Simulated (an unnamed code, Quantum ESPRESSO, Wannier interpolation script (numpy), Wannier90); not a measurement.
# Spin Hall response of SiRu, part 2 of 2

How well does SiRu turn a charge current into a spin current?

unnamed code; PBE, plane waves, spinors with spin–orbit coupling; Wannier interpolation.

So far. Step 4 (Sums over the zone): The model follows the run's bands within 1.5 eV of the Fermi energy to 42 meV r.m.s. and 164 meV at worst, inside the 50 and 400 meV that were set as limits. Step 4 (Sums over the zone): On the meshes from coarse to fine the spin Hall component z:xy at 100 K reads 262, 283 and 252 (hbar/e) S/cm. The last step changes it by about 12 %, so the sum is not converged.

## 5. A changed input

Level of this step: Wannier interpolation of PBE plane-wave DFT on spinors with spin-orbit coupling, PAW potentials; rigid bands, intrinsic parts (Wannier interpolation script (numpy)).

The frozen window is ended under the Fermi energy on purpose, to show what it protects.

File berry.in:

```
seed = w
model = projections
fermi_energy = 19.84228
temperature = 100
threads = 2
electrons = 12
meshes = 35 35 35  70 70 70
reduce_mesh = true
outer_window = 6.29 66.13
subspace_iterations = 15
spread_steps = 150
start = atomic
broadening = 0.2
frozen_window = 6.29 19.34
bands_file = bands.tsv
path = 0 0 0  0 0.5 0  0.5 0.5 0  0 0 0  0.5 0.5 0.5  0 0.5 0
check_window = 1.5
```

Command:

```console
> python berry.py berry.in
```

The program printed:

```text
Wannier interpolation of Berry-phase quantities

 bands 80, functions 26, k-points 125 (5 5 5), neighbours 6
 states in the outer window: 64 to 70; frozen: 12 to 12
 subspace: Omega_I = 19.0227 A^2 after 15 iterations; least singular value of the projections 7.45e-02; spread descent 150 steps; share on the trial orbitals 0.9811
 total spread 24.7093 A^2
   n      centre (A)                     spread (A^2)
   1    1.0978    1.6835    1.2557     0.8454
   2    1.7423    1.1590    1.2706     0.8628
   3    1.4435    1.5290    1.9197     0.8509
   4    1.5022    1.4200    1.9138     0.8596
   5    1.8577    1.6282    1.2976     0.8535
   6    1.0009    1.3524    1.3318     0.8310
[...]
sums are averaged over 96 operations of the point group (48 with time reversal)
 Fermi level of the model for 12 electrons at 100 K: 19.8985 eV (+56 meV from the typed one)

 bands on the path within 1.5 eV of the Fermi level: miss against the run's own, r.m.s. 216.7 meV, largest 852 meV (480 levels)
 model ready after 14 s

 anomalous Hall conductivity at the Fermi level (S/cm)
   mesh            T = 0: yz          zx          xy    |  T: yz          zx          xy       seconds   points summed
   35   35   35          0.0         0.0         0.0  |         0.0         0.0         0.0      23.6     42875
   70   70   70          0.0         0.0         0.0  |         0.0         0.0         0.0       8.4     15000
 mesh 35 35 35: spin Hall z:xy x:yz y:zx     276.1     276.1     276.1; orbital    1537.1    1537.1    1537.1; Nernst   0.000   0.000   0.000
 mesh 70 70 70: spin Hall z:xy x:yz y:zx     273.5     273.5     273.5; orbital    1540.9    1540.9    1540.9; Nernst   0.000   0.000   0.000
 largest part removed by the averaging on the shifted mesh 35 35 35 (noise of model and mesh): ahc 6, shc 13, ohc 68

 at the Fermi level, T = 100 K: states below 12.001, density of states 0.238 /eV a cell
[...]
plasma energies xx yy zz (eV):    6.070    6.070    6.070
[...]
spin Hall conductivity ((hbar/e) S/cm); rows current, columns field
   x         0.0        0.0        0.0
             0.0        0.0      273.5
             0.0     -273.5        0.0
   y         0.0        0.0     -273.5
             0.0        0.0        0.0
           273.5        0.0        0.0
   z         0.0      273.5        0.0
          -273.5        0.0        0.0
             0.0        0.0        0.0
 orbital (atom-centred) Hall conductivity ((hbar/e) S/cm); rows current, columns field
   x         0.0        0.0        0.0
             0.0        0.0     1540.9
             0.0    -1540.9        0.0
   y         0.0        0.0    -1540.9
             0.0        0.0        0.0
          1540.9        0.0        0.0
   z         0.0     1540.9        0.0
         -1540.9        0.0        0.0
             0.0        0.0        0.0
[...]
done after 46 s
```

Wall time 46 s (2 threads of Arm Neoverse V2, shared host); peak memory 0.42 GiB; 79 s of CPU time.

Numbers from this step:

| Item | Value |
| --- | --- |
| gauge-invariant spread | 19.02 Å² |
| miss along the path near the Fermi energy, r.m.s. | 0.2167 eV |
| miss along the path near the Fermi energy, largest | 0.8515 eV |
| total spread | 24.71 Å² |

The miss along the path goes from 42 to 217 meV r.m.s. This model isn't held to the run's states at the Fermi energy, so its sums don't count.

## 6. A variant

One choice of the model is changed to see whether the results hang on it: no averaging over the point group.

Edit berry.in of step 5 so:

```diff
@@ -6,5 +6,5 @@
 electrons = 12
-meshes = 35 35 35  70 70 70
-reduce_mesh = true
+meshes = 35 35 35
 outer_window = 6.29 66.13
+frozen_window = 6.29 22.84
 subspace_iterations = 15
@@ -13,3 +13,4 @@
 broadening = 0.2
-frozen_window = 6.29 19.34
+symmetrise = false
+reduce_mesh = false
 bands_file = bands.tsv
```

Command:

```console
> python berry.py berry.in
```

The program printed:

```text
Wannier interpolation of Berry-phase quantities

 bands 80, functions 26, k-points 125 (5 5 5), neighbours 6
 states in the outer window: 64 to 70; frozen: 12 to 18
 subspace: Omega_I = 19.6644 A^2 after 15 iterations; least singular value of the projections 7.45e-02; spread descent 150 steps; share on the trial orbitals 0.9832
 total spread 25.5590 A^2
   n      centre (A)                     spread (A^2)
   1    1.0910    1.7004    1.2639     0.9007
   2    1.7494    1.1376    1.2501     0.9013
   3    1.4428    1.5011    1.9335     0.9061
   4    1.4981    1.4256    1.9334     0.9060
   5    1.8774    1.6298    1.2983     0.9012
   6    1.0023    1.3710    1.3356     0.9021
[...]
sums are averaged over 1 operations of the point group (0 with time reversal)
 Fermi level of the model for 12 electrons at 100 K: 19.7577 eV (-85 meV from the typed one)

 bands on the path within 1.5 eV of the Fermi level: miss against the run's own, r.m.s. 42.1 meV, largest 164 meV (512 levels)
 model ready after 27 s

 anomalous Hall conductivity at the Fermi level (S/cm)
   mesh            T = 0: yz          zx          xy    |  T: yz          zx          xy       seconds   points summed
   35   35   35         -2.4       -38.4         7.6  |        -4.8        -6.8        -0.3      23.4     42875
 mesh 35 35 35: spin Hall z:xy x:yz y:zx     285.9     280.2     241.3; orbital    1755.6    1651.0    1726.9; Nernst  -0.061  -0.029  -0.019
 largest part removed by the averaging on the shifted mesh 35 35 35 (noise of model and mesh): ahc 0, shc 0, ohc 0

 at the Fermi level, T = 100 K: states below 12.000, density of states 0.253 /eV a cell
 anomalous Nernst conductivity yz zx xy (A/(m K)):    -0.061    -0.029    -0.019
 plasma energies xx yy zz (eV):    5.826    5.662    6.168
[...]
spin Hall conductivity ((hbar/e) S/cm); rows current, columns field
   x        -2.9        1.5       -1.4
            -6.9        0.5      280.2
            -7.7     -287.2       12.8
   y       -10.6       -0.8     -267.7
             0.5       -4.0       -1.7
           241.3        2.3       -5.6
   z        -3.2      285.9        1.5
          -221.8        1.8        1.5
             0.4        2.2        0.6
 orbital (atom-centred) Hall conductivity ((hbar/e) S/cm); rows current, columns field
   x        -0.4        1.7       -1.4
            -6.3        6.9     1651.0
           -10.9    -1660.0        2.8
   y         6.9      -12.9    -1751.0
             2.9       -4.6        2.2
          1726.9        1.0        6.3
   z         0.5     1755.6       10.9
         -1635.1        4.4        0.5
             1.7        3.6       -1.0
 Berry curvature dipole D_ab:  -0.0037  -0.0762  -0.0114   0.0168  -0.0092  -0.0255  -0.0006  -0.0122   0.0071

[...]
done after 50 s
```

Run time: 50 s. Hardware: 2 threads; peak memory 0.41 GiB.

This step gave:

| Quantity | Value |
| --- | --- |
| gauge-invariant spread | 19.66 Å² |
| miss along the path near the Fermi energy, r.m.s. | 0.04208 eV |
| miss along the path near the Fermi energy, largest | 0.1638 eV |
| total spread | 25.56 Å² |

On the same mesh the spin Hall value goes from 262 to 286 (hbar/e) S/cm, a change of 9.1 %, on a mesh that isn't converged, so noise and choice aren't told apart.

## 7. Results

```
spin Hall conductivity z:xy (spin:current,field) at 100 K : 252 (hbar/e) S/cm
Wannier functions                                         : 26, miss along the path 42 meV r.m.s. near the Fermi energy
```

**Reading.** The spin Hall conductivity z:xy is 252 (hbar/e) S/cm (in doubt, see below). Within ±1.0 eV this spin Hall component is largest in size, about 503, with the Fermi energy shifted by -0.10 eV; away from zero shift the mesh wasn't checked. In doubt: the spin Hall value (not converged in the mesh). A chain in a second program was run too; it failed a check of its levels or files and is left out. Only the intrinsic part is computed; wherever there are carriers, scattering adds side-jump and skew parts of either sign. The cell comes from a database of computed structures and need not be a phase that has been made.

[Logs and program files are shortened in this print: banners, set-up blocks, solver, clock and traceback lines can be left out without a mark of their own.]

[Logs are printed without paths, hosts, clocks, repeated set-up lines and the standing remarks that a program may print on its own settings, such as how far it seeks lower states.]

[Hosts, paths, dates, database ids (printed as entryN), source tags and the programs' standing remarks are cut or masked in the printed files.]

[Where a cell is said to come from a database of computed structures, the database is the Materials Project.]

[Lattice constants of own cells that a recipe calls measured were typed without a cited source.]

[This study's Quantum ESPRESSO runs used version 7.5.]
